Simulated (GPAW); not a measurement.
**A GW run on LiBr (Fm-3m) in GPAW, with inputs changed**

Aim: change inputs of a GW run on LiBr (Fm-3m) and see what moves.

Program: GPAW 26.7.0. Level of theory: PBE and many-body steps on it, plane waves. Results are calculated unless marked as measured.

This is a report of a sequence of runs, with most program output left out.

**1. Starting point**

The structure is cubic, space group Fm-3m (No. 225). The conventional cell has a = 5.501 Å, b = 5.501 Å, c = 5.501 Å, α = 90.00°, β = 90.00°, γ = 90.00°. Li has 6 Br at 2.75 Å nearest. Nearest to Br lie 6 Li at 2.75 Å. Farther neighbours and most contacts between anions are not listed.

Structure file:

```
Li Br
1.0
     0.00000    2.75065    2.75065
     2.75065    0.00000    2.75065
     2.75065    2.75065    0.00000
Li Br
1 1
Direct
  0.00000 0.00000 0.00000
  0.50000 0.50000 0.50000
```

The cell and positions come from the Crystallography Open Database and are kept as given unless a step says otherwise.

**2. Base**

This step: GPAW 26.7.0; G0W0 on PBE, plane waves, PAW.

Now the one-shot GW correction: screening in the RPA, then the self-energy of the levels asked for.

Input file run.py:

```python
import json
import numpy as np
from gpaw.mpi import world
from gpaw.response.g0w0 import G0W0

gw = G0W0('full.gpw',
    filename='gw',
    kpts=[0],
    bands=(2, 6),
    ecut=175,
    nbands=218,
    integrate_gamma='WS',
    ppa=True)
gw.calculate()
res = {mode: {k: v for k, v in r.items() if k != 'sigma_eskwn'}
       for mode, r in gw.all_results.items()}

if world.rank == 0:
    with open('result.json', 'w') as f:
        json.dump(res, f, default=lambda x: x.tolist())
```

Started as:

```
mpirun -n 4 gpaw python run.py
```

Run time: 2.3 min. Hardware: 4 MPI ranks of Intel Xeon 6975P-C (Granite Rapids), shared host; peak memory 1.2 GiB.

This step gave:

```yaml
g0w0_gap_on_the_points_computed: 7.165 eV
least_direct_g0w0_gap_on_the_computed_points: 7.165 eV
z_at_the_valence_top: 0.8128
z_at_the_conduction_bottom: 0.8458
starting_gap_on_the_mesh: 4.936 eV
k_of_the_valence_top: 0, 0, 0
k_of_the_conduction_bottom: 0, 0, 0
```

The gap on the mesh goes from 4.94 eV to 7.16 eV, a correction of +2.23 eV.

**3. Fit frequency of the plasmon pole**

Changes to run.py since step 2:

```diff
@@ -12,3 +12,4 @@
     integrate_gamma='WS',
-    ppa=True)
+    ppa=True,
+    E0=5.0)
 gw.calculate()
```

Started as:

```
mpirun -n 4 gpaw python run.py
```

The job ended after 2.3 min (4 MPI ranks; peak memory 1.2 GiB; 9.1 min of CPU time).

Numbers from this step:

- G0W0 gap on the points computed: 7.082 eV
- least direct G0W0 gap on the computed points: 7.082 eV
- Z at the valence top: 0.7918
- Z at the conduction bottom: 0.8290
- starting gap on the mesh: 4.936 eV
- k of the valence top: 0, 0, 0
- k of the conduction bottom: 0, 0, 0

Against G0W0 in GPAW (6×6×6 mesh, 218 bands, screening to 175 eV, Godby-Needs plasmon pole), the gap moves by −0.082 eV.

**4. Wider window of levels**

Changes to run.py since step 3:

```diff
@@ -8,3 +8,3 @@
     kpts=[0],
-    bands=(2, 6),
+    bands=(0, 8),
     ecut=175,
@@ -12,4 +12,3 @@
     integrate_gamma='WS',
-    ppa=True,
-    E0=5.0)
+    ppa=True)
 gw.calculate()
```

Started as:

```
mpirun -n 4 gpaw python run.py
```

It took 3.2 min on 4 MPI ranks; peak memory 1.2 GiB.

Numbers from this step:

```
G0W0 gap on the points computed              : 7.165 eV
least direct G0W0 gap on the computed points : 7.165 eV
starting gap on the mesh                     : 4.936 eV
k of the valence top                         : 0, 0, 0
k of the conduction bottom                   : 0, 0, 0
```

Against G0W0 in GPAW (6×6×6 mesh, 218 bands, screening to 175 eV, Godby-Needs plasmon pole), the gap moves by +0.000 eV.

**5. Low response cutoff**

Changes to run.py since step 4:

```diff
@@ -8,4 +8,4 @@
     kpts=[0],
-    bands=(0, 8),
-    ecut=175,
+    bands=(2, 6),
+    ecut=10,
     nbands=218,
```

Started as:

```
mpirun -n 4 gpaw python run.py
```

Wall time 78 s (4 MPI ranks); peak memory 1.1 GiB; 5.2 min of CPU time.

Numbers from this step:

```
G0W0 gap on the points computed              : 6.997 eV
least direct G0W0 gap on the computed points : 6.997 eV
Z at the valence top                         : 0.8520
Z at the conduction bottom                   : 0.8550
starting gap on the mesh                     : 4.936 eV
k of the valence top                         : 0, 0, 0
k of the conduction bottom                   : 0, 0, 0
```

**6. Treatment of q = 0**

Changes to run.py since step 5:

```diff
@@ -9,5 +9,5 @@
     bands=(2, 6),
-    ecut=10,
+    ecut=175,
     nbands=218,
-    integrate_gamma='WS',
+    integrate_gamma='sphere',
     ppa=True)
```

Started as:

```
mpirun -n 4 gpaw python run.py
```

The job ended after 2.3 min (4 MPI ranks; peak memory 1.2 GiB).

This step gave:

| Property | Result |
| --- | --- |
| G0W0 gap on the points computed | 7.300 eV |
| least direct G0W0 gap on the computed points | 7.300 eV |
| starting gap on the mesh | 4.936 eV |
| k of the valence top | 0, 0, 0 |
| k of the conduction bottom | 0, 0, 0 |

Against G0W0 in GPAW (6×6×6 mesh, 218 bands, screening to 175 eV, Godby-Needs plasmon pole), the gap moves by +0.136 eV.

**7. More bands than the file holds**

Changes to run.py since step 6:

```diff
@@ -10,4 +10,4 @@
     ecut=175,
-    nbands=218,
-    integrate_gamma='sphere',
+    nbands=684,
+    integrate_gamma='WS',
     ppa=True)
```

Started as:

```
mpirun -n 4 gpaw python run.py
```

The job ended after 13 s (4 MPI ranks; peak memory 0.82 GiB).

The run stopped with an error after 13 s.

The program's words: AssertionError: Increase GS-nbands or decrease chi0-nbands!

The fault put into this input: more bands than the file holds.

**8. Response cutoff of 2 eV**

Changes to run.py since step 7:

```diff
@@ -9,4 +9,4 @@
     bands=(2, 6),
-    ecut=175,
-    nbands=684,
+    ecut=2,
+    nbands=24,
     integrate_gamma='WS',
```

Started as:

```
mpirun -n 4 gpaw python run.py
```

Wall time 15 s (4 MPI ranks); peak memory 0.86 GiB.

The run stopped with an error after 15 s.

The program's words: ValueError: zero-size array to reduction operation maximum which has no identity

The fault put into this input: response cutoff of 2 eV.

**9. The runs together**

Times are wall times on 4 MPI ranks of Intel Xeon 6975P-C (Granite Rapids), shared host, good to a factor of about two.

```tsv
run	mesh	bands	screening cutoff (eV)	DFT gap (eV)	gap on the mesh (eV)	direct (eV)	time
base	6×6×6	218	175	4.936	7.165	7.165	2.3 min
fit frequency of the plasmon pole	6×6×6	218	175	4.936	7.082	7.082	2.3 min
wider window of levels	6×6×6	218	175	4.936	7.165	7.165	3.2 min
low response cutoff	6×6×6	218	10	4.936	6.997	6.997	78 s
treatment of q = 0	6×6×6	218	175	4.936	7.300	7.300	2.3 min
```

**10. Summary of results**

* base: 7.165 eV
* fit frequency of the plasmon pole: 7.082 eV
* wider window of levels: 7.165 eV
* low response cutoff: 6.997 eV
* treatment of q = 0: 7.300 eV
* known limits: not at the basis limit; no spin-orbit coupling

What this shows: Fit frequency of the plasmon pole: −0.082 eV against base (keys changed: E0). Wider window of levels: no change against base (keys changed: bands). Low response cutoff: −0.167 eV against base (keys changed: ecut_chi). Treatment of q = 0: +0.136 eV against base (keys changed: integrate_gamma). Bands and cutoff are finite, so the gap is not at the basis limit. The miss can reach some tenths of an eV and take either sign; the mesh is an error of its own. These stock PAW sets were not made for GW; the filled d or f shell of Br lies in the frozen core, which bears on start and correction. In the G0W0 runs levels were corrected at 1 k point alone, so a gap called «on the mesh» is the least over those, and an edge elsewhere would be missed. The many-body steps are scalar-relativistic: spin-orbit coupling is not in them.

[Paths, hosts, dates, memory and timing lines, banners, echoed tables and standing remarks are left out of the program output.]

[Logs are printed without paths, hosts, clocks, repeated set-up lines and the standing remarks that a program may print on its own settings, such as how far it seeks lower states.]

[Runs of the session that timed out or met a known fault of the program may be left out.]

[Hosts, paths, dates, database ids (printed as entryN), source tags and the programs' standing remarks are cut or masked in the printed files.]
